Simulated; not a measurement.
# SnS2 (model structure): second-harmonic generation and kin

How strongly does SnS2 (model structure) double the frequency of light? The cell was made here by substitution or stacking, whether or not such a phase is known.

Method: DFT, PBE, plane-wave PAW, default files, scalar-relativistic, independent-particle optical response without local fields.

### Step 1. Starting point

The cell holds 3 atoms: 1 Sn and 2 S. Its edges and angles: a = 3.668 Å, b = 3.668 Å, c = 29.711 Å, α = 90.0°, β = 90.0°, γ = 90.0°. All Ge replaced by Sn in a single layer of GeS2. Vacuum lies along c. The height across the vacuum is the one that the program set for its solve, not the one typed.

As a file:

```cif
data_structure
_symmetry_space_group_name_H-M 'P 1'
_symmetry_Int_Tables_number 1
_cell_length_a 3.6681
_cell_length_b 3.6681
_cell_length_c 29.7112
_cell_angle_alpha 90.000
_cell_angle_beta 90.000
_cell_angle_gamma 90.000
_cell_volume 399.75
loop_
_atom_site_label
_atom_site_type_symbol
_atom_site_fract_x
_atom_site_fract_y
_atom_site_fract_z
_atom_site_occupancy
Sn1 Sn 0.00000 0.50000 0.31655 1
S2 S 0.00000 0.00000 0.36629 1
S3 S 0.50000 0.50000 0.26681 1
```

### Step 2. Relaxation

Spectra hang on bond lengths, so the cell is first brought to its minimum.

This step: DFT, PBE, plane-wave PAW, default files, scalar-relativistic, relaxation.

input.yaml

```yaml
crystal:
  lattice:
    - [3.66805766, 0.0, 0.0]
    - [0.0, 3.66805766, 0.0]
    - [0.0, 0.0, 18.80997154]
  atoms:
    - { symbol: Sn, position: [0.0, 0.5, 0.5] }
    - { symbol: S, position: [0.0, 0.0, 0.57856416] }
    - { symbol: S, position: [0.5, 0.5, 0.42143584] }
  periodic: [true, true, false]
kpoints:
  mp_grid: { grid: [6, 6, 1] }
scf:
  occupations: { method: fermi_dirac, width: 0.05 }
hamiltonian:
  xc: pbe
  pseudopotentials: { kind: paw }
output:
  forces: true
  stress: true
relax:
  f_tol: 0.02
  max_steps: 50
  cell: {}
```

Started as:

```sh
$ dft run input.yaml --threads 4 --pin off --max-ram 8192MiB --backend cpu --events-out ev --progress --plain --runs-dir out
```

Numbers of over 12 decimals in the logs are rounded to 6 here.

What it wrote:

```text
[...]
F+E_penalty+E_count = -7829.22530515 eV   max|allowed force component| = 3.789e-3 eV/Å   (the final SCF, on the basis selected at the relaxed cell)
  cell:  # Å, volume = 425.4664 Å³
    - [3.784189, 0.0, 0]
    - [0.0, 3.784189, 0.0]
    - [0, 0.0, 29.711158]
  atoms:
    - { symbol: Sn, position: [0, 0.500000, 0.316547] }
    - { symbol: S, position: [0, 0.0, 0.368333] }
    - { symbol: S, position: [0.500000, 0.500000, 0.264762] }
[key lines of the parts left out:]
SCF converged after 6 iterations
Free energy (F): -7829.225305 eV
Fermi energy:    -5.374577 eV
P = ½ c Tr σ = 0.0361 N/m
```

Elapsed: 6.7 s, on 4 threads of Arm Neoverse V2, shared host; peak memory 0.58 GiB; 25 s of CPU time.

With the open boundary the program solves in a cell lengthened to 29.7 Å along the normal; volumes below are of that cell.

The steps of the relaxation:

| step | energy less that of the first step (eV) | largest force component (eV/Å) | volume (Å³) |
| --- | --- | --- | --- |
| 1 | 0.0000 | 1.2809 | 399.75 |
| 2 | -0.1517 | 0.2414 | 411.08 |
| 3 | -0.1694 | 0.0299 | 421.25 |
| 4 | -0.1707 | 0.0049 | 425.47 |
| 5* | -0.1719 | 0.0038 | 425.47 |

Relaxation steps marked * repeat the geometry before them on a plane-wave basis chosen anew for their cell, so energy and pressure can jump there.

The run keeps the 8 symmetry operations that it works with, so distortions that break them were not tested.

| cell as run | before | after | change |
| --- | --- | --- | --- |
| a (Å) | 3.668 | 3.784 | +3.2 % |
| b (Å) | 3.668 | 3.784 | +3.2 % |

The atoms that moved most (Å, along periodic axes as changes of fractional coordinates times the final cell, across vacuum about the mean position):

| atom | dx | dy | dz | length |
| --- | --- | --- | --- | --- |
| S2 | 0.000 | 0.000 | 0.061 | 0.061 |
| S3 | 0.000 | 0.000 | -0.061 | 0.061 |

The relaxed structure:

```xyz
3
Lattice="3.7842 0.0000 0.0000 0.0000 3.7842 0.0000 0.0000 0.0000 29.7112" Properties=species:S:1:pos:R:3
Sn    0.0000    1.8921    9.4050
S     0.0000    0.0000   10.9436
S     1.8921    1.8921    7.8664
```

The relaxation ends with a largest force component of 0.0038 eV/Å.

### Step 3. Ground state and bands

The self-consistent density comes first; it also tells whether there is a gap, which decides the occupations and the need for a Drude term.

This step: DFT, PBE, plane-wave PAW, default files, scalar-relativistic, ground state.

input.yaml

```yaml
crystal:
  lattice:
    - [3.7841893865, 0.0, 0.0]
    - [0.0, 3.7841893865, 0.0]
    - [0.0, 0.0, 18.08]
  atoms:
    - { symbol: Sn, position: [0.0, 0.5, 0.5] }
    - { symbol: S, position: [0.0, 0.0, 0.5850997521] }
    - { symbol: S, position: [0.5, 0.5, 0.4149002479] }
kpoints:
  mp_grid: { grid: [6, 6, 1] }
  band_path:
    path: [[0.5, 0.5, 0.0], [0.0, 0.0, 0.0], [0.0, 0.5, 0.0], [0.5, 0.5, 0.0]]
    npoints: 20
scf:
  occupations: { method: fermi_dirac, width: 0.05 }
  n_extra_bands: 7
hamiltonian:
  xc: pbe
  pseudopotentials: { kind: paw }
output:
  forces: true
  stress: true
  populations: true
  write_bands: true
  write_density: true
  write_potential: true
  elf: true
  volumetric_format: npy
```

What it wrote:

```text
[...]
Crystal: 3 atoms, lattice volume = 258.907 Å³
Basis set: ecut = 420 eV, 5013 PW (Γ), exchange–correlation on 54×54×250 points (8 copies of the dense FFT grid, shifted against one another)
Bands: 20, of which v1, the nominal top of the filled ones, is band 13 counted from 1 (12 counted from 0)
[...]
k-points: 10 of 36
[...]
SCF 1 converged in 6 iterations: F = -7829.225302 eV  dr2 = 7.21e-8
[...]
SCF converged after 6 iterations
Free energy (F): -7829.225302 eV
[...]
Fermi energy:    -1.955204 eV
[...]
```

It took 3.8 s on 4 threads; peak memory 0.54 GiB.

Numbers from this step:

```
free energy                  : -7829.2253 eV
Fermi energy                 : -1.955 eV
gap by band count            : 1.428 eV
electrons                    : 26
symmetry operations          : 8
gap on the path              : 1.428 eV
least direct gap on the path : 1.700 eV
```

There is a gap, 1.43 eV on the path.

### Step 4. Spectrum

The spectrum is a sum over vertical transitions between filled and empty bands at the fixed density, so many empty bands are needed.

This step: DFT, PBE, plane-wave PAW, default files, scalar-relativistic, independent-particle optical response without local fields.

input.yaml, the sections that differ from step 3:

```yaml
kpoints:
  mp_grid: { grid: [6, 6, 1] }
scf:
  occupations: { method: fixed }
output:
  optics:
    e_range: [0, 15]
    de: 0.05
    sigma: 0.1
    nscf_kmesh: { grid: [16, 16, 1] }
    bands: { spectra_wanted_up_to: 15 }
# crystal, hamiltonian: as in step 3
```

What it wrote:

```text
[...]
Crystal: 3 atoms, lattice volume = 258.907 Å³
Basis set: ecut = 420 eV, 5013 PW (Γ)
Bands: 17, of which v1, the nominal top of the filled ones, is band 13 counted from 1 (12 counted from 0)
Symmetry: 8 space group operations
[...]
k-points: 10 of 36
[...]
SCF iter   1: F=—  HF=-7829.224218 eV  |F-HF|=—  |Δ(HF+E_count)|=         —  Δρ=7.23e-4  dr2=2.48e-3  ethr=1.77e-3  ⟨swp⟩=5.5  Hψ=886  notcnv=0  defer=13
[...]
SCF iter   9: F=-7829.225365 eV  HF=-7829.225365 eV  |F-HF|=3.64e-12  |Δ(HF+E_count)|=  4.00e-11  Δρ=1.39e-8  dr2=4.43e-13  ethr=1.00e-12  ⟨swp⟩=7.0  Hψ=804  notcnv=0
SCF 1 converged in 9 iterations: F = -7829.225365 eV  dr2 = 4.43e-13
[...]
NSCF: frozen V_eff on 45 k-points
[...]
output.optics: what the bands over the 61 summed would add to eps1, eps2 and the energy-loss function is held between a lower and an upper bound (7 Lanczos steps). eps1, eps2 and their loss function (loss_summed_bands) are given on every row as the summed bands alone make them. Along an axis, on a row where the two bounds hold the loss function to about 1 % of the greater of itself and 0.5 % of |1/eps|, its cell (loss_completed) is given, with the completed eps1 and eps2 that it is formed of (a cell that is left empty reads nan in the table and null in the record). The two bounds hold it so along every axis on all 301 rows up to 15.000 eV. [rest of the remark cut]
SCF converged after 9 iterations
Free energy (F): -7829.225365 eV
[...]
Internal energy: -7829.225365 eV  (E = F + TS)
E sigma→0 (E₀):  -7829.225365 eV
Fermi energy:    -2.696598 eV
[...]
--- Band table (eV; the first three rows and the last of 10) ---
  k-point 0: bands = [... 9 lower, -5.0701, -4.2301, -2.9681, -2.9681, -1.2683, -0.2374, 2.8088, 3.1181]
  k-point 1: bands = [... 9 lower, -4.9794, -4.3273, -3.4322, -2.9065, -0.9281, 0.7509, 2.2682, 3.1822]
  k-point 2: bands = [... 9 lower, -4.8199, -4.7880, -3.8758, -2.7715, -0.8459, 1.6947, 2.2988, 2.8509]
  k-point 9: bands = [... 9 lower, -5.2650, -5.2650, -4.6667, -3.9354, -0.3292, 0.7941, 0.7941, 4.1077]
```

Wall time 37 s (4 threads); peak memory 1.1 GiB.

The column dr2 measures how far the density is from self-consistency, as an energy; F and HF (Harris–Foulkes) agree once it is small.

This step gave:

```
static polarisability along x                         : 2.514 Å
onset (0.5 % absorbance, or the direct gap if higher) : 1.705 eV
strongest absorbance peak                             : 4.907 eV
peak absorbance                                       : 17.82 %
least direct gap on the mesh                          : 1.700 eV
bands summed                                          : 61
spectra valid up to                                   : 19.95 eV
program's estimate of the k-sum error in Im epsilon   : 0.09 %
electrons in the f-sum                                : 15.98
```

The absorbance of the free sheet, E ∥ x or y has structure finer than the step of the table below, so its rows give means over 0.5 eV, whole bins alone (the curve runs from 0 to 15 eV). Peaks (eV: height): 4.05: 16.1, 4.90: 17.8, 5.60: 12.5, 6.60: 14.0, 7.95: 14.5, 9.20: 11.8, 10.90: 10.5.

The absorbance of the free sheet, E ∥ x or y by photon energy; means over each step:

photon energy (eV), absorbance of the free sheet, E ∥ x or y (%) and a bar:
```
      1.0        0.0 
      1.5        0.1 
      2.0        1.2 ###
      2.5        0.4 #
      3.0        0.7 ##
      3.5        1.3 ###
      4.0       12.3 ############################
      4.5        7.4 ################
      5.0       13.4 ##############################
      5.5       11.3 #########################
      6.0        5.9 #############
      6.5       11.2 #########################
      7.0       10.1 ######################
      7.5       11.2 #########################
      8.0       12.9 #############################
      8.5        8.9 ####################
      9.0        9.4 #####################
      9.5        7.9 ##################
     10.0        6.0 #############
     10.5        6.7 ###############
     11.0        9.3 #####################
     11.5        6.1 ##############
     12.0        3.9 #########
     12.5        3.0 #######
     13.0        2.9 #######
     13.5        3.0 #######
     14.0        3.0 #######
     14.5        2.7 ######
```

### Step 5. Second-order susceptibility

Perturbation theory gives the static χ(2) as a third derivative of the energy, with local fields and without empty bands; it vanishes with a centre of inversion.

This step: DFT, PBE, plane-wave PAW, default files, scalar-relativistic, static second-order response by perturbation theory.

input.yaml, the sections that differ from step 4:

```yaml
crystal:
  lattice:
    - [3.7841893865, 0.0, 0.0]
    - [0.0, 3.7841893865, 0.0]
    - [0.0, 0.0, 18.08]
  atoms:
    - { symbol: Sn, position: [0.0, 0.5, 0.5] }
    - { symbol: S, position: [0.0, 0.0, 0.5850997521] }
    - { symbol: S, position: [0.5, 0.5, 0.4149002479] }
  periodic: [true, true, false]
dielectric:
  raman: true
# kpoints, scf, hamiltonian: as in step 4
# output: removed
```

What it wrote:

```text
[...]
Crystal: 3 atoms, lattice volume = 428.950 Å³
Basis set: ecut = 420 eV, 8317 PW (Γ), exchange–correlation on 54×54×432 points (8 copies of the dense FFT grid, shifted against one another)
Bands: 17, of which v1, the nominal top of the filled ones, is band 13 counted from 1 (12 counted from 0)
[...]
k-points: 20 of 36 (irreducible under 1 space group operation, time reversal used)
[...]
SCF 1 converged in 8 iterations: F = -7829.225305 eV  dr2 = 6.65e-11
[...]
DFPT response loops at Γ: preconditioner auto → none (the input reference at scf.mixing.eps_inf says where Resta's filter doesn't serve); β = 0.50; Broyden in place of MSR1
[...]
Bands: 14, of which v1, the nominal top of the filled ones, is band 13 counted from 1 (12 counted from 0)
k-points: 49 of 392 (irreducible under 4 space group operations, time reversal used)
[...]
SCF 1 converged in 6 iterations: F = -7829.225583 eV  dr2 = 1.40e-11
[...]
SCF converged after 8 iterations
Free energy (F): -7829.225305 eV
[...]
Fermi energy:    -6.115679 eV
[...]
ε∞ (high-frequency dielectric tensor):
[...]
α∞ (the layer's polarisability for a field applied outside it; Å, Gaussian; ε∞ is over the cell's 29.954 Å):
[...]
solved inside a basis spanned on kpoints, on 14×14×2 k-points: ε∞ is read to err by 4.4e-3, Z* by 1.5e-2 e (field_mesh: kpoints solves on kpoints); Z* is corrected for what the basis lacks
[...]
```

The job ended after 3.8 min (4 threads; peak memory 2.2 GiB; 15 min of CPU time).

Read-outs, printed or worked out from the files:

```
largest chi(2) component at low energy : 1.444 nm pm/V
```

Static second-order susceptibility; symmetry ties some of these components together, cell value times cell height. Chi2, by row:

| component | χ(2) (nm·pm/V) |
| --- | --- |
| xxz | -1.44 |
| yyz | 1.44 |

### Step 6. Summary of results

```json
{
  "gap on the path": "1.43 eV",
  "least direct gap on the path": "1.70 eV",
  "static polarisability along x": "2.51 Å",
  "onset (0.5 % absorbance, or the direct gap if higher)": "1.70 eV",
  "strongest absorbance peak": "4.91 eV",
  "peak absorbance": "17.8 %",
  "largest chi(2) component at low energy (second-order susceptibility)": "1.44 nm pm/V"
}
```

**Reading.** The largest component at low energy is 1.44 nm pm/V. In the base spectrum excitons and phonon-assisted transitions are missing, and so are local fields; PBE gaps are as a rule too small, which pulls the onset down and the polarisability up. In the base run ε includes the program's bounded estimate of what the bands above those summed add. Spin-orbit coupling is left out although heavy atoms are present. In the base run the cell is 18.1 Å high, and the in-plane polarisability is (ε − 1) times that height over 4π; a run in another cell uses its own height.

[Logs are printed without paths, hosts, clocks, repeated set-up lines and the standing remarks that a program may print on its own settings, such as how far it seeks lower states.]

[Hosts, paths, dates, database ids (printed as entryN), source tags and the programs' standing remarks are cut or masked in the printed files.]
